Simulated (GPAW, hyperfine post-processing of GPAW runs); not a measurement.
# Cs2MnS2: isotropic lines and sites in a paramagnetic 133Cs spectrum

Calculated values: DFT, revPBE+U, plane-wave PAW, GPAW setups, collinear spin, scalar-relativistic (GPAW), contact and point-dipole shifts scaled to 320 K with Θ = 0 K (a pure Curie law); spin-only moments, above the ordering temperature.

```xyz
10
Lattice="7.6869 -3.6858 0.0000 7.6869 3.6858 0.0000 -2.7502 0.0000 5.9044" Properties=species:S:1:pos:R:3 pbc="T T T"
Cs    9.5765   -1.1820    0.8832
Cs    3.0470    1.1820    5.0212
Cs    4.4221   -1.1820    2.0690
Cs    8.2014    1.1820    3.8354
Mn    6.9993   -3.6855    1.4761
Mn    5.6242    3.6855    4.4283
S     3.7066   -2.3543    5.3307
S     8.9170    2.3543    0.5737
S     7.5419   -2.3543    3.5259
S     5.0817    2.3543    2.3785
```

133Cs MAS at 9.4 T (52.9 MHz), 40 kHz, 320 K; contact and dipolar shift alone, no orbital or quadrupolar part; lines under 1.5 % of the strongest are left out. Lines of the NMR spectrum (strongest = 100):

```tsv
position (ppm)	intensity
14260.2	2.2
15017.0	27
15773.7	100
16530.4	17
17287.1	6.6
```

Q: Find the isotropic shifts among the lines and assign them to the Cs sites.

Sidebands are spaced by 757 ppm (the spinning rate over the resonance of 52.9 MHz). An isotropic line need not be the tallest: it is the area-weighted centre of its own family of sidebands, and the one that stays put when the rate is changed. Isotropic shifts: 15774 ppm for atom 1 and the 3 atoms equivalent to it (8 Mn through links of 65 to 72° (6), 121 to 129° (4) and 152° (2)), reduced anisotropy 1273 ppm.

The run (GPAW, SCF, revPBE+U, spin-polarised, Cs2MnS2, 10 atoms, k-mesh 3×3×3, cutoff 500 eV) took 2.9 min on 4 MPI ranks of Arm Neoverse V1, shared host.

[Logs are printed without paths, hosts, clocks, repeated set-up lines and the standing remarks that a program may print on its own settings, such as how far it seeks lower states.]

[Hosts, paths, dates, database ids (printed as entryN), source tags and the programs' standing remarks are cut or masked in the printed files.]
